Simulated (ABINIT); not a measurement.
# AlP (F-43m): G0W0 with ABINIT, start to end, part 2 of 3

Wanted: ground state, empty states, screening and self-energy for AlP (F-43m).

ABINIT 10.8.3; PBE and many-body steps on it, plane waves. Known limits of the many-body steps: not at the basis limit.

So far. Step 2 (Ground state): The gap is indirect, with the least direct gap 1.64 eV higher.

## Step 3: Bands along the symmetry lines

Level of this step: DFT, PBE, plane waves, norm-conserving pseudopotentials (ABINIT).

Levels along a band path, at the cheap level, show where the edges lie and whether the meshes to come will hold them.

Input file run.abi:

```
acell 3*1.0 Angstrom
rprim 
  -0.000000000000 2.736483713000 2.736483713000
  2.736483713000 -0.000000000000 2.736483713000
  2.736483713000 2.736483713000 -0.000000000000
ntypat 2
znucl 13 15
natom 2
typat 1 2
xred 
  0.000000000000 0.000000000000 0.000000000000
  0.750000000000 0.750000000000 0.750000000000
pp_dirpath "pseudos"
pseudos "Al.upf, P.upf"
ecut 18
iscf -2
irdden 1
kptopt 0
nkpt 50
kpt 
  0.00000000 0.00000000 0.00000000
  -0.06250000 -0.06250000 0.00000000
  -0.12500000 -0.12500000 0.00000000
  -0.18750000 -0.18750000 0.00000000
  -0.25000000 -0.25000000 0.00000000
  -0.31250000 -0.31250000 0.00000000
  -0.37500000 -0.37500000 0.00000000
  -0.43750000 -0.43750000 0.00000000
  -0.50000000 -0.50000000 0.00000000
  -0.48437500 -0.48437500 0.03125000
  -0.46875000 -0.46875000 0.06250000
  -0.45312500 -0.45312500 0.09375000
  -0.43750000 -0.43750000 0.12500000
  -0.42187500 -0.42187500 0.15625000
  -0.40625000 -0.40625000 0.18750000
  -0.39062500 -0.39062500 0.21875000
  -0.37500000 -0.37500000 0.25000000
  -0.37500000 0.00000000 0.37500000
  -0.32812500 0.00000000 0.32812500
  -0.28125000 0.00000000 0.28125000
  -0.23437500 0.00000000 0.23437500
  -0.18750000 0.00000000 0.18750000
  -0.14062500 0.00000000 0.14062500
  -0.09375000 0.00000000 0.09375000
  -0.04687500 0.00000000 0.04687500
  0.00000000 0.00000000 0.00000000
  0.00000000 0.00000000 0.06250000
  0.00000000 0.00000000 0.12500000
  0.00000000 0.00000000 0.18750000
  0.00000000 0.00000000 0.25000000
  0.00000000 0.00000000 0.31250000
  0.00000000 0.00000000 0.37500000
  0.00000000 0.00000000 0.43750000
  0.00000000 0.00000000 0.50000000
  -0.06250000 -0.03125000 0.46875000
  -0.12500000 -0.06250000 0.43750000
  -0.18750000 -0.09375000 0.40625000
  -0.25000000 -0.12500000 0.37500000
  -0.31250000 -0.15625000 0.34375000
  -0.37500000 -0.18750000 0.31250000
  -0.43750000 -0.21875000 0.28125000
  -0.50000000 -0.25000000 0.25000000
  -0.50000000 -0.28125000 0.21875000
  -0.50000000 -0.31250000 0.18750000
  -0.50000000 -0.34375000 0.15625000
  -0.50000000 -0.37500000 0.12500000
  -0.50000000 -0.40625000 0.09375000
  -0.50000000 -0.43750000 0.06250000
  -0.50000000 -0.46875000 0.03125000
  -0.50000000 -0.50000000 0.00000000
istwfk *1
nband 14
nbdbuf 5
tolwfr 1e-07
nstep 50
prtwf 0
prtvol 0
indata_prefix "in"
outdata_prefix "out"
tmpdata_prefix "tmp"
```

Launch:

```console
$ OMP_NUM_THREADS=1 mpirun -n 4 abinit run.abi > log
```

Numbers of over 12 decimals in the logs are rounded to 6 here.

The program printed:

```text
.Version 10.8.3 of ABINIT. v10.8.2 released Aug 2026.

 Symmetries : space group F-4 3 m (#216); Bravais cF (face-center cubic)
[... echo of the input left out ...]
== DATASET  1 ==================================================================
-   mpi_nproc: 4, omp_nthreads: 1 (-1 if OMP is not activated)

--- !DatasetInfo
iteration_state: {dtset: 1, }
dimensions: {natom: 2, nkpt: 50, mband: 14, nsppol: 1, nspinor: 1, nspden: 1, mpw: 1036, }
cutoff_energies: {ecut:  18.0, pawecutdg:  -1.0, }
electrons: {nelect:   8.00000000E+00, charge:   0.00000000E+00, occopt:   1.00000000E+00, tsmear:   1.00000000E-02, }

 Real(R)+Recip(G) space primitive vectors, cartesian coordinates (Bohr,Bohr^-1):
 R(1)=  0.0000000  5.1712048  5.1712048  G(1)= -0.0966893  0.0966893  0.0966893
 R(2)=  5.1712048  0.0000000  5.1712048  G(2)=  0.0966893 -0.0966893  0.0966893
 R(3)=  5.1712048  5.1712048  0.0000000  G(3)=  0.0966893  0.0966893 -0.0966893
 Unit cell volume ucvol=  2.7657008E+02 bohr^3
 Angles (23,13,12)=  6.00000000E+01  6.00000000E+01  6.00000000E+01 degrees

 getcut: wavevector=  0.0000  0.0000  0.0000  ngfft=  30  30  30
         ecut(hartree)=     18.000   => boxcut(ratio)=   2.15028

--- Pseudopotential description ------------------------------------------------
- Al Generated using ONCVPSP code by D. R. Hamann
- 13.00000   3.00000  171031                  znucl, zion, pspdat
12 -101130 2 -1 1876                          pspcod,pspxc,lmax,lloc,mmax
     nproj     2     2     2
  pspatm : epsatm=    4.08140545
         --- l  ekb(1:nproj) -->
             0    5.126667    0.728291
             1    7.287548    0.832437
             2   -2.770497   -0.637722
 pspatm: atomic psp has been read  and splines computed

- P Generated using ONCVPSP code by D. R. Hamann
- 15.00000   5.00000  171031                  znucl, zion, pspdat
12 -101130 2 -1 1298                          pspcod,pspxc,lmax,lloc,mmax
     nproj     2     2     2
  pspatm : epsatm=    8.05910421
         --- l  ekb(1:nproj) -->
[...]
pspatm: atomic psp has been read  and splines computed

--------------------------------------------------------------------------------

================================================================================
 prteigrs : about to open file out_EIG
 Non-SCF case, kpt    1 (  0.00000  0.00000  0.00000), residuals and eigenvalues=
  3.90E-08  5.22E-08  3.01E-08  5.20E-08  7.65E-08  4.82E-08  3.98E-08  5.57E-08
  5.70E-08  5.28E-08  2.31E-08  3.41E-08  4.63E-08  3.26E-07
 -2.8277E-01  1.3870E-01  1.3870E-01  1.3870E-01  2.5714E-01  3.0584E-01
  3.0584E-01  3.0584E-01  4.6234E-01  4.6234E-01  5.1520E-01  5.8840E-01
  5.8840E-01  5.8840E-01
 Non-SCF case, kpt    2 ( -0.06250 -0.06250  0.00000), residuals and eigenvalues=
  3.78E-08  1.49E-08  2.10E-08  4.69E-08  7.66E-08  9.74E-08  1.74E-08  4.99E-08
[...]
5.9274E-01  5.9995E-01
 Non-SCF case, kpt    3 ( -0.12500 -0.12500  0.00000), residuals and eigenvalues=
  2.95E-08  7.59E-08  8.67E-09  3.45E-08  1.29E-08  3.65E-08  2.32E-08  5.95E-08
[...]
6.0561E-01  6.2121E-01
[...]
Non-SCF case, kpt   49 ( -0.50000 -0.46875  0.03125), residuals and eigenvalues=
[...]
6.7153E-01  6.9701E-01
 Non-SCF case, kpt   50 ( -0.50000 -0.50000  0.00000), residuals and eigenvalues=
[...]
6.6673E-01  6.9215E-01

--- !ResultsGS
iteration_state: {dtset: 1, }
comment   : Summary of ground state results
lattice_vectors:
- [ -0.0000000,   5.1712048,   5.1712048, ]
- [  5.1712048,  -0.0000000,   5.1712048, ]
- [  5.1712048,   5.1712048,  -0.0000000, ]
lattice_lengths: [   7.31319,    7.31319,    7.31319, ]
lattice_angles: [ 60.000,  60.000,  60.000, ] # degrees, (23, 13, 12)
lattice_volume:   2.7657008E+02
convergence: {deltae:  0.000E+00, res2:  0.000E+00, residm:  9.994E-08, diffor:  0.000E+00, }
etotal    :  -9.28831606E+00
entropy   :   0.00000000E+00
fermie    :   1.38700352E-01
cartesian_stress_tensor: null
pressure_GPa: null
xred      :
- [  0.0000E+00,   0.0000E+00,   0.0000E+00, Al]
- [  7.5000E-01,   7.5000E-01,   7.5000E-01,  P]
cartesian_forces: null
force_length_stats: {min: null, max: null, mean: null, }

 Integrated electronic density in atomic spheres:
 ------------------------------------------------
 Atom  Sphere_radius  Integrated_density
[...]
================================================================================

 ----iterations are completed or convergence reached----

 Mean square residual over all n,k,spin=   52.533E-09; max=  99.945E-09
 reduced coordinates (array xred) for    2 atoms
       0.000000000000      0.000000000000      0.000000000000
       0.750000000000      0.750000000000      0.750000000000

 cartesian coordinates (angstrom) at end:
    1      0.000000     0.000000     0.000000
    2      4.104726     4.104726     4.104726
 length scales=  1.889726125908  1.889726125908  1.889726125908 bohr
              =  1.000000000000  1.000000000000  1.000000000000 angstroms
 prteigrs : about to open file out_EIG
 Eigenvalues (hartree) for nkpt=  50  k points:
 kpt#   1, nband= 14, wtk=  1.00000, kpt=  0.0000  0.0000  0.0000 (reduced coord)
[...]
kpt#   2, nband= 14, wtk=  1.00000, kpt= -0.0625 -0.0625  0.0000 (reduced coord)
[...]
kpt#   3, nband= 14, wtk=  1.00000, kpt= -0.1250 -0.1250  0.0000 (reduced coord)
[...]
kpt#  49, nband= 14, wtk=  1.00000, kpt= -0.5000 -0.4687  0.0313 (reduced coord)
  -0.19761   -0.05510    0.06024    0.06059    0.19989    0.23245    0.53294    0.54029
   0.55775    0.57783    0.59850    0.61663    0.67153    0.69701
 kpt#  50, nband= 14, wtk=  1.00000, kpt= -0.5000 -0.5000  0.0000 (reduced coord)
  -0.19768   -0.05551    0.06187    0.06187    0.19704    0.22954    0.54267    0.54267
   0.57828    0.58022    0.58022    0.60852    0.66673    0.69215

== END DATASET(S) ==============================================================
================================================================================

 -outvars: echo values of variables after computation  --------
            nband          14
             nkpt          50
          spgroup         216
 [... the other variables as echoed above ...]

 Calculation completed.
```

Elapsed: 4.5 s, on 4 MPI ranks of Arm Neoverse V1, shared host; peak memory 0.23 GiB.

This step gave:

* gap: 1.588 eV
* k of the valence top: 0, 0, 0
* k of the conduction bottom: -0.5, -0.5, 0
* least direct gap: 3.223 eV

The gap is 1.588 eV, as in the run before at this level.

The electronic bands at the labelled points (eV, zero at the top of the highest filled band; v1 is the highest filled band, c1 the lowest empty one):

```tsv
point	v4	v3	v2	v1	c1	c2	c3	c4
Γ	-11.47	0.00	0.00	0.00	3.22	4.55	4.55	4.55
halfway	-10.59	-2.89	-1.28	-1.28	2.86	4.07	7.05	7.05
X	-9.15	-5.28	-2.09	-2.09	1.59	2.47	10.99	10.99
halfway	-9.14	-5.20	-2.66	-2.00	1.96	3.20	9.91	10.24
U	-9.18	-5.00	-3.39	-1.72	2.44	5.10	8.42	8.69
jump to K	-9.18	-5.00	-3.39	-1.72	2.44	5.10	8.42	8.69
halfway	-10.51	-3.42	-1.93	-0.42	4.26	5.24	5.48	6.16
Γ	-11.47	0.00	0.00	0.00	3.22	4.55	4.55	4.55
halfway	-10.82	-3.16	-0.44	-0.44	3.29	5.13	5.13	6.88
L	-9.81	-5.50	-0.76	-0.76	2.78	4.81	4.81	8.25
halfway	-9.50	-5.14	-2.58	-1.47	3.94	4.52	6.86	7.67
W	-9.10	-4.90	-3.15	-2.79	4.32	5.90	6.14	6.35
halfway	-9.13	-5.12	-2.63	-2.49	2.66	3.58	8.61	8.98
X	-9.15	-5.28	-2.09	-2.09	1.59	2.47	10.99	10.99
```

The electronic bands as a text plot (rows in eV, shown from -8.0 to 7.1 only):

```
    6.8 |    +++            ++              +         ++++ +
    6.2 |    +             +  +++++        +         +   ++
    5.6 |  ++                 +++  ++               +    + +
    4.9 | +  +            +     ++++++  ++++++++++++   ++   +
    4.3 |++++ ++         +      +++++++++           ++++++++
    3.7 | ++++  ++      +   ++++     +  ++++        +++     ++
    3.0 |+    ++  +    +   +          ++    ++++++++          ++
    2.4 |       ++ ++++  ++                                  ++ +
    1.8 |         +++++++                                      ++
    1.1 |
    0.5 |
   -0.1 |**                     ************
   -0.7 |  ***                **   ***      *********
   -1.4 |  ** ****         ***   ****    **         ***
   -2.0 |    *    *********     *          *         * **      **
   -2.6 |     **       **     ** **                   *  ******
   -3.3 |                *****  *           *          ******
   -3.9 |       **            **             **
   -4.5 |         *         **                 *
   -5.2 |          *********                    * ***************
   -5.8 |                                        *
   -6.4 |
   -7.1 |
   -7.7 |
         Γ           X  U|K            Γ         L        W     X
```

## Step 4: Empty states on the mesh, 6×6×6 mesh, 236 bands

The sums over transitions need many empty states on a uniform mesh; this step solves for them.

Input file run.abi:

```
acell 3*1.0 Angstrom
rprim 
  -0.000000000000 2.736483713000 2.736483713000
  2.736483713000 -0.000000000000 2.736483713000
  2.736483713000 2.736483713000 -0.000000000000
ntypat 2
znucl 13 15
natom 2
typat 1 2
xred 
  0.000000000000 0.000000000000 0.000000000000
  0.750000000000 0.750000000000 0.750000000000
pp_dirpath "pseudos"
pseudos "Al.upf, P.upf"
ecut 18
ngkpt 6 6 6
nshiftk 1
shiftk 0 0 0
kptopt 1
chksymbreak 0
irdden 1
istwfk *1
nband 236
prtvol 0
optdriver 6
gwr_task "HDIAGO"
paral_kgb 0
occopt 1
indata_prefix "in"
outdata_prefix "out"
tmpdata_prefix "tmp"
```

The program printed:

```text
[banner, memory and clock lines left out]
.Version 10.8.3 of ABINIT. v10.8.2 released Aug 2026.

 Symmetries : space group F-4 3 m (#216); Bravais cF (face-center cubic)
[... echo of the input left out ...]
== DATASET  1 ==================================================================
-   mpi_nproc: 4, omp_nthreads: 1 (-1 if OMP is not activated)

--- !DatasetInfo
iteration_state: {dtset: 1, }
dimensions: {natom: 2, nkpt: 16, mband: 236, nsppol: 1, nspinor: 1, nspden: 1, mpw: 1018, }
cutoff_energies: {ecut:  18.0, pawecutdg:  -1.0, }
electrons: {nelect:   8.00000000E+00, charge:   0.00000000E+00, occopt:   1.00000000E+00, tsmear:   1.00000000E-02, }

.Using double precision arithmetic; gwpc =  8

- Reading GS density from: in_DEN

--- Pseudopotential description ------------------------------------------------
- Al Generated using ONCVPSP code by D. R. Hamann
- 13.00000   3.00000  171031                  znucl, zion, pspdat
12 -101130 2 -1 1876                          pspcod,pspxc,lmax,lloc,mmax
     nproj     2     2     2
  pspatm : epsatm=    4.08140545
         --- l  ekb(1:nproj) -->
             0    5.126667    0.728291
             1    7.287548    0.832437
             2   -2.770497   -0.637722
 pspatm: atomic psp has been read  and splines computed

- P Generated using ONCVPSP code by D. R. Hamann
- 15.00000   5.00000  171031                  znucl, zion, pspdat
12 -101130 2 -1 1298                          pspcod,pspxc,lmax,lloc,mmax
     nproj     2     2     2
  pspatm : epsatm=    8.05910421
         --- l  ekb(1:nproj) -->
             0    6.598722    1.052341
             1    3.369366    0.884600
             2   -3.154982   -0.827415
 pspatm: atomic psp has been read  and splines computed

   9.71240773E+01                                ecore*ucvol(ha*bohr**3)

 Total charge density [el/Bohr^3]
)     Maximum=    1.2301E-01  at reduced coord.    0.8000    0.8333    0.8333
)     Minimum=    1.5262E-03  at reduced coord.    0.0000    0.0000    0.0000
   Integrated=    8.0000E+00

 === KS gaps after direct diagonalization ===
 Indirect band gap semiconductor
 Fundamental gap:     1.587 (eV)
   VBM:     3.774 (eV) at k: [ 0.0000E+00,  0.0000E+00,  0.0000E+00]
   CBM:     5.362 (eV) at k: [ 5.0000E-01,  5.0000E-01,  0.0000E+00]
 Direct gap:         3.223 (eV) at k: [ 0.0000E+00,  0.0000E+00,  0.0000E+00]

== END DATASET(S) ==============================================================

 -outvars: echo values of variables after computation  --------
           etotal      0.0000000000E+00
            nband         236
             nkpt          16
          spgroup         216
 [... the other variables as echoed above ...]

 Calculation completed.
```

Wall time 7.9 s (4 MPI ranks); peak memory 0.45 GiB.

Numbers from this step:

| Property | Result |
| --- | --- |
| gap | 1.587 eV |
| k of the valence top | 0, 0, 0 |
| k of the conduction bottom | 0.5, 0.5, 0 |
| least direct gap | 3.223 eV |
| k points computed | 16 |
| lowest point of the top converged band, above the valence top | 166.8560 eV |

On this mesh the gap is 1.587 eV.

## Step 5: Screening, 6×6×6 mesh, 228 bands, screening to 244.9 eV

The RPA dielectric matrix is built and inverted for each q.

This step: RPA screening on PBE, plane waves, norm-conserving pseudopotentials.

run.abi, as its differences from that of step 4:

```diff
@@ -20,10 +20,11 @@
 chksymbreak 0
-irdden 1
 istwfk *1
-nband 236
-prtvol 0
-optdriver 6
-gwr_task "HDIAGO"
-paral_kgb 0
 occopt 1
+irdwfk 1
+optdriver 3
+nband 228
+ecuteps 9
+inclvkb 2
+awtr 1
+symchi 1
 indata_prefix "in"
```

The program printed:

```text
.Version 10.8.3 of ABINIT. v10.8.2 released Aug 2026.

 Symmetries : space group F-4 3 m (#216); Bravais cF (face-center cubic)
[... echo of the input left out ...]
== DATASET  1 ==================================================================
-   mpi_nproc: 4, omp_nthreads: 1 (-1 if OMP is not activated)

--- !DatasetInfo
iteration_state: {dtset: 1, }
dimensions: {natom: 2, nkpt: 16, mband: 228, nsppol: 1, nspinor: 1, nspden: 1, mpw: 1018, }
cutoff_energies: {ecut:  18.0, pawecutdg:  -1.0, }
electrons: {nelect:   8.00000000E+00, charge:   0.00000000E+00, occopt:   1.00000000E+00, tsmear:   1.00000000E-02, }

 SCREENING: Calculation of the susceptibility and dielectric matrices

 Based on a program developped by R.W. Godby, V. Olevano, G. Onida, and L. Reining.
 Incorporated in ABINIT by V. Olevano, G.-M. Rignanese, and M. Torrent.
.Using double precision arithmetic ; gwpc =  8

[... cell and pseudopotentials left out ...]
--------------------------------------------------------------------------------

 ==== K-mesh for the wavefunctions ====
 Number of points in the irreducible wedge :    16
[... list of points left out ...]
 Together with 24 symmetry operations and time-reversal symmetry
 yields   216 points in the full Brillouin Zone.

 ==== Q-mesh for the screening function ====
 Number of points in the irreducible wedge :    16
[... list of points left out ...]
 Together with 24 symmetry operations and time-reversal symmetry
 yields   216 points in the full Brillouin Zone.

 setmesh: FFT mesh size selected  =    24x   24x   24
          total number of points  =        13824

 vcoul_init : cutoff-mode = AUXILIARY_FUNCTION
 q-points for optical limit:   1
     1)      0.000010    0.000020    0.000030

- screening: taking advantage of time-reversal symmetry
- Maximum band index for partially occupied states nbvw = 4
- Remaining bands to be divided among processors   nbcw = 224
- Number of bands treated by each node ~56

 Number of electrons calculated from density =    8.0000; Expected =    8.0000
 average of density, n =  0.028926
 r_s =    2.0209
 omega_plasma =   16.4058 [eV]

 calculating chi0 at frequencies [eV] :
  1    0.000000E+00    0.000000E+00
  2    0.000000E+00    1.640582E+01

--------------------------------------------------------------------------------
  q-point number  1        q = ( 0.000000, 0.000000, 0.000000) [r.l.u.]
--------------------------------------------------------------------------------
[... chi0 elements left out ...]
 For q-point:  0.000010 0.000020 0.000030
  dielectric constant =   8.3297
  dielectric constant without local fields =   9.5864

  Average fulfillment of the sum rule on Im[epsilon] for q-point    1 :     93.89  [%]
[... wings left out ...]
  q-point number  2        q = ( 0.166667, 0.000000, 0.000000) [r.l.u.]
--------------------------------------------------------------------------------
[... chi0 elements left out ...]
  Average fulfillment of the sum rule on Im[epsilon] for q-point    2 :     94.70  [%]

 [... 14 further q-points ...]
```

The job ended after 2.6 min (4 MPI ranks; peak memory 1.3 GiB).

This step gave:

```yaml
eps_infinity_with_local_fields_on_this_mesh_along_the_program_s_q_direction: 8.330
the_same_without_local_fields: 9.586
plasma_frequency: 16.41 eV
plane_waves_in_the_screening_matrix: 339
```

Local fields lower ε∞ by 13 %.

(Part 2 of 3 ends here.)

[Paths, hosts, dates, memory and timing lines, banners, echoed tables and standing remarks are left out of the program output.]

[Logs are printed without paths, hosts, clocks, repeated set-up lines and the standing remarks that a program may print on its own settings, such as how far it seeks lower states.]

[Runs of the session that timed out or met a known fault of the program may be left out.]

[Hosts, paths, dates, database ids (printed as entryN), source tags and the programs' standing remarks are cut or masked in the printed files.]

[G0W0 gaps are taken among the corrected bands and points alone; a level outside them can change the order at an edge.]

[Where the unnamed code stands beside ABINIT at settings called matched, ABINIT's density can come from a denser mesh and the files from another edition; pairs whose starting gaps differed by over 0.03 eV were left out, so agreement reads better than it is.]
